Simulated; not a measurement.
# Charge state 0 of F_i (8-fold void) in KF (Fm-3m), part 2 of 3

One charge state (0) of a self-interstitial in KF (Fm-3m), run in a cell of 54 host atoms with 1 F put in.

Plane-wave PAW DFT, PBEsol and HSE06; relaxation and single points of a defect supercell.

So far: Starting point; Relaxation, PBEsol.

## Step 3: Relaxing the atoms, HSE06

Level of this step: plane-wave PAW DFT, HSE06; relaxation of all atoms of a supercell; PAW set soft_1.

A change of functional changes the forces, most of all where a carrier localises, so the structure is relaxed again under HSE06.

The sampling is now the zone centre alone.

Contents of q0_M1.hrelax/input.yaml:

```yaml
crystal:
  checkpoint: "../q0_M1.relax.run"
  host: checkpoint
basis:
  ecutwfc: 420
  xc_grid: 2
hamiltonian:
  xc: hse06
  pseudopotentials: { kind: paw, paw: { folder: soft_1 } }
kpoints:
  mp_grid: { grid: [1, 1, 1] }
magnetization:
  spin_polarized: true
  initial_magnetization: 1
  spin_locking: { lock_magnetization: hard }
scf:
  occupations: { method: fixed }
  max_iter: 80
output:
  forces: true
  charged_corrections:
    epsilon: 2.02
    static_epsilon: 6.21
    defect_position: [0.75, 0.75, 0.083333]
relax:
  f_tol: 0.03
  max_steps: 40
  escape_saddle: false
checkpoint:
  read: "../q0_M1.relax.run"
  write: "../q0_M1.hrelax.run"
  compress: false
  write_wavefunctions: true
  write_every: 100000
```

Launch:

```console
$ dft run input.yaml --threads 8 --pin off --max-ram 18841MiB --backend cpu --events-out ev --progress --plain --runs-dir out
```

Numbers of over 12 decimals in the logs are rounded to 6 here.

Output:

```text
[...]
Warning: checkpoint.read: hamiltonian.xc differs: saved pbesol, current hse06; the SCF iterates under this deck's functional from the saved state
crystal.checkpoint: the structure is that of <dir>, a `relax` run, at its step 10: its result, under pbesol at a charge of 0 e; 55 atoms read, 0 with a starting moment; this deck's functional is hse06; crystal.structure_sha256 for this input is
exact exchange: scf.exx.singularity resolves to wigner_seitz, which cuts the screened interaction at the faces of the exchange supercell's Wigner-Seitz cell, so that each pair interacts once, at the shortest of its separations (the periodic images that this [...]
[...]
davidson cushion auto → on  (no smearing: the cushion is to keep the highest requested band from converging to the state above it; pin scf.eigensolver.cushion to override)
Crystal: 55 atoms, lattice volume = 1009.949 Å³
Basis set: ecut = 420 eV, 19795 PW (Γ), exchange–correlation on 160×160×160 points (8 copies of the dense FFT grid, shifted against one another)
Bands: 275, of which v1, the nominal top of the filled ones, is band 220 counted from 1 (219 counted from 0)
Symmetry: 1 space group operations
[...]
k-points: 1
[...]
Starting moments: Σ|m| = 1 μB on 55 of 55 sites; this step starts from the density that it was given
[...]
iter 1 solved again at ethr=2.70e-4 eV; its pass at ethr=1.00e-1 eV (dr2=1.19e0 eV) is discarded
[...]
SCF iter   9: F=-64222.253779 eV  HF=-64222.253779 eV  |F-HF|=3.19e-8  |Δ(HF+E_count)|=   4.78e-7  Δρ=3.22e-6 (↑2.45e-6 ↓3.22e-6)  dr2=8.03e-8  dr2_m=3.75e-8  M=1.000 μB ∫|m|=1.096 μB  ethr=5.18e-11  ⟨swp⟩=6.5  Hψ=1950  notcnv=0
SCF 1 converged in 9 iterations: F = -64222.253779 eV  dr2 = 8.03e-8
[...]
Exchange kernel: α = 0.2500, screened, ω = 0.2079 Å⁻¹, Wigner–Seitz truncation, v(0) = 920.7640 eV·Å³, q-mesh 1×1×1, nearest image of the exchange supercell L = 11.26 Å, pair-density grid 45×45×45, without the augmentation charges, whose exchange is taken in [...]
Frozen-core exchange: fock
[...]
SCF iter   1: F=—  HF=-64240.621685 eV  |F-HF|=—  |Δ(HF+E_count)|=         —  Δρ=5.09e-3 (↑3.67e-3 ↓5.09e-3)  dr2=7.68e-1  dr2_m=3.01e-2  M=1.000 μB ∫|m|=1.140 μB  β_m=0.30  ethr=9.54e-5  ⟨swp⟩=5.0  Hψ=2983  notcnv=0
eigensolver tolerance schedule calibrated: the retry pair's looser diagonalisation under-reported the residual by θ = 0.42 (0.14/decade); [...]
SCF iter   2: F=—  HF=-64240.548319 eV  |F-HF|=—  |Δ(HF+E_count)|=   7.34e-2  Δρ=3.43e-3 (↑2.19e-3 ↓3.43e-3)  dr2=1.97e-1  dr2_m=2.74e-2  M=1.000 μB ∫|m|=1.140 μB  β_m=0.42  ethr=8.46e-5  ⟨swp⟩=3.0  Hψ=1409  notcnv=0
[...]
SCF iter   8: F=-64240.502986 eV  HF=-64240.502987 eV  |F-HF|=1.24e-6  |Δ(HF+E_count)|=   1.36e-5  Δρ=1.25e-5 (↑1.17e-5 ↓1.25e-5)  dr2=1.65e-6  dr2_m=7.86e-7  M=1.000 μB ∫|m|=1.147 μB  ethr=8.08e-9  ⟨swp⟩=5.0  Hψ=1592  notcnv=0
SCF 2 stopped early in 8 iterations: F = -64240.502986 eV  dr2 = 1.65e-6
  Residual-converged pass: ⟨swp⟩=3.0  Hψ=1462  notcnv=0  max |occ|·‖R‖ = 5.1e-6 eV (tolerance 6.7e-6 eV)  dr2=1.66e-6  dr2_m=7.88e-7  dr2_onsite=2.69e-7  max |Δocc| = 0.0e0
hybrid outer 1: dexx = +1.529e-1 eV, tail = 1.84e-4 eV
SCF iter   1: F=—  HF=-64240.503864 eV  |F-HF|=—  |Δ(HF+E_count)|=         —  Δρ=2.38e-5 (↑1.94e-5 ↓2.38e-5)  dr2=5.89e-6  dr2_m=6.72e-7  M=1.000 μB ∫|m|=1.147 μB  β_m=0.30  ethr=2.09e-7  ⟨swp⟩=4.0  Hψ=1392  notcnv=0
[...]
SCF iter   6: F=-64240.503867 eV  HF=-64240.503867 eV  |F-HF|=1.15e-8  |Δ(HF+E_count)|=   9.38e-8  Δρ=1.12e-6 (↑7.13e-7 ↓1.12e-6)  dr2=1.73e-8  dr2_m=2.31e-9  M=1.000 μB ∫|m|=1.147 μB  ethr=1.22e-10  ⟨swp⟩=4.0  Hψ=1296  notcnv=0
SCF 3 converged in 6 iterations: F = -64240.503867 eV  dr2 = 1.73e-8
[...]
hybrid outer 2: dexx = +4.251e-6 eV, tail = 1.05e-7 eV, Δε = 1.91e-3 eV (about 4.77e-5 eV left of the loop's levels), ΔF = 1.13e-2 eV/Å (tail 1.11e-3)
this state was not tested for a lower state beside it, because the functional holds exact exchange (a hybrid, or Hartree-Fock), whose exchange loop this test does not read (fock_operator); [...]
relax step   1: F+E_penalty+E_count = -64240.50386773 eV  Δ(F+E_penalty+E_count) = +0.000e0 eV  max|allowed force component| = 3.936e-1 eV/Å  Δτ_max = 0.0000 Å  (23 SCF iters, accepted)
[...]
relax step   2: F+E_penalty+E_count = -64240.53581144 eV  Δ(F+E_penalty+E_count) = -3.194e-2 eV  max|allowed force component| = 3.573e-1 eV/Å  Δτ_max = 0.0528 Å  (15 SCF iters, dr2 threshold 9.68e-6 eV, accepted)
relax step   3: F+E_penalty+E_count = -64240.56216122 eV  Δ(F+E_penalty+E_count) = -2.635e-2 eV  max|allowed force component| = 4.176e-1 eV/Å  Δτ_max = 0.1145 Å  (17 SCF iters, dr2 threshold 7.98e-6 eV, accepted)
relax step   4: F+E_penalty+E_count = -64240.58653628 eV  Δ(F+E_penalty+E_count) = -2.438e-2 eV  max|allowed force component| = 1.117e-1 eV/Å  Δτ_max = 0.0474 Å  (13 SCF iters, dr2 threshold 1.00e-4 eV, accepted)
relax step   5: F+E_penalty+E_count = -64240.58653641 eV  Δ(F+E_penalty+E_count) = -1.356e-7 eV  max|allowed force component| = 1.182e-1 eV/Å  Δτ_max = 0.0000 Å  (5 SCF iters, accepted)
relax step   6: F+E_penalty+E_count = -64240.63188712 eV  Δ(F+E_penalty+E_count) = -4.535e-2 eV  max|allowed force component| = 6.242e-2 eV/Å  Δτ_max = 0.2000 Å  (23 SCF iters, dr2 threshold 9.99e-7 eV, accepted)
relax step   7: F+E_penalty+E_count = -64240.65425086 eV  Δ(F+E_penalty+E_count) = -2.236e-2 eV  max|allowed force component| = 3.099e-2 eV/Å  Δτ_max = 0.2000 Å  (22 SCF iters, dr2 threshold 1.09e-6 eV, accepted)
[...]
relax step   8: F+E_penalty+E_count = -64240.65626271 eV  Δ(F+E_penalty+E_count) = -2.012e-3 eV  max|allowed force component| = 2.884e-2 eV/Å  Δτ_max = 0.1346 Å  (21 SCF iters, accepted)
hybrid SCF converged: 3 outer / 21 inner (+0 warm-up), last move |dexx| = 6.47e-8 eV, tail = 1.07e-9 eV
Magnetization: 1.0000 μB (220.0000 up, 219.0000 down)
Absolute magnetization: 1.1314 μB (∫|ρ↑−ρ↓|, with the PAW one-centre terms)
[...]
Per-site moments (μB) at R_I (Å): [(-7.112971918305519e-7, 1.082883), (0.00957545, 1.077475), (-3.562402428306966e-5, 1.081284), [... 52 left out ...]
Free energy (F): -64240.656263 eV
[...]
Internal energy: -64240.656263 eV  (E = F + TS)
E sigma→0 (E₀):  -64240.656263 eV
Fermi energy:    0.140072 (↑ 0.140072, ↓ 0.103345) eV
[...]
--- Forces (eV/Å), atoms counted from 1 ---
  atom   1  K     -0.00413985     0.00478259    -0.00163773
  atom   2  F     -0.00314296     0.00227237     0.00324273
  [... 10 atoms left out ...]
  atom  13  K      0.00562830     0.00243448     0.00617794
  [... 18 atoms left out ...]
  atom  32  F      0.01146542    -0.01203607     0.00407598
  [... 4 atoms left out ...]
  atom  37  K     -0.01207768     0.00310411     0.00667254
  [... 6 atoms left out ...]
  atom  44  F     -0.01193814     0.01212127     0.02884485
  atom  45  K     -0.00045319    -0.01010311    -0.01700109
  [... 3 atoms left out ...]
  atom  49  K     -0.01145174     0.01542987     0.00794911
  atom  50  F      0.00650264    -0.00615494    -0.00472439
  atom  51  K     -0.01328291     0.01114653     0.00625350
  [... 2 atoms left out ...]
  atom  54  F      0.00053533    -0.00177021    -0.00431110
  atom  55  F      0.02495631    -0.02524094    -0.01612431
  max |Σ_I F_I| component: 8.71e-5 eV/Å
--- Band table (eV) ---
[...]
guard bands above this table: 25 of the run's 275 bands. The solve was not asked for them (output.publish_guard_bands: true or output.eigenvalues: true publishes all)
--- Relaxed structure (8 steps of the walk, 8 accepted, 0 SCFs on fresh bases) ---
  F+E_penalty+E_count = -64240.65626271 eV   max|allowed force component| = 2.884e-2 eV/Å
  atoms:
    - { symbol: K, position: [-0.001349, -0.000573, -0.001622] }
    - { symbol: F, position: [0.171618, 0.165397, 0.164305] }
    [... 10 atoms left out ...]
    - { symbol: K, position: [-0.005624, 0.663296, 0.003756] }
    [... 18 atoms left out ...]
    - { symbol: F, position: [0.494696, 0.841276, 0.164815] }
    [... 4 atoms left out ...]
    - { symbol: K, position: [0.665648, -2.790296201260478e-6, 0.000172] }
    [... 6 atoms left out ...]
    - { symbol: F, position: [0.910993, 0.412881, 0.170841] }
    - { symbol: K, position: [0.670427, 0.342963, 0.326346] }
    [... 3 atoms left out ...]
    - { symbol: K, position: [0.650410, 0.684789, -0.022952] }
    - { symbol: F, position: [0.831122, 0.837088, 0.168719] }
    - { symbol: K, position: [0.650479, 0.684774, 0.353297] }
    [... 2 atoms left out ...]
    - { symbol: F, position: [0.830703, 0.837469, 0.828691] }
    - { symbol: F, position: [0.757479, 0.586374, 0.160853] }
```

Wall time 16 min (8 threads of Arm Neoverse V2, shared host); peak memory 3.1 GiB; 2 h of CPU time.

Step by step:

```csv
step,energy less that of the first step (eV),largest force component (eV/Å)
1,0.0000,0.3936
2,-0.0319,0.3573
3,-0.0583,0.4176
4,-0.0827,0.1117
5,-0.0827,0.1182
6,-0.1280,0.0624
7,-0.1504,0.0310
8,-0.1524,0.0288
```

The atoms that moved most (Å):

```csv
atom,dx,dy,dz,length
F55,-0.457,0.454,-0.184,0.670
F44,-0.329,0.331,-0.094,0.476
K51,-0.045,-0.212,0.028,0.219
K49,0.213,0.040,0.026,0.218
K9,0.080,0.144,0.006,0.165
K7,-0.145,-0.078,0.004,0.165
K37,0.074,-0.071,0.046,0.112
F48,0.091,-0.025,0.017,0.096
```

The largest force component ends at 0.0288 eV/Å, within the tolerance of 0.03 eV/Å. The energy fell by 0.15 eV.

Neighbours of F55 at the end:

```csv
atom,distance (Å)
F44,1.848
K51,2.415
K49,2.415
K13,2.656
K45,2.775
F32,2.916
F50,3.366
F54,3.367
```

Among the atoms that came to bonding distance: F44–F55 1.85 Å (from 2.03).

[end of part 2 of 3]

[Logs are printed without paths, hosts, clocks, repeated set-up lines and the standing remarks that a program may print on its own settings, such as how far it seeks lower states.]

[Hosts, paths, dates, database ids (printed as entryN), source tags and the programs' standing remarks are cut or masked in the printed files.]

[A defect's name tells the site on which it was built; relaxed atoms can leave that site.]

[For some hosts the program warned that the k-mesh of the response run may be too coarse for force constants and the static dielectric constant; such warnings are not shown here.]
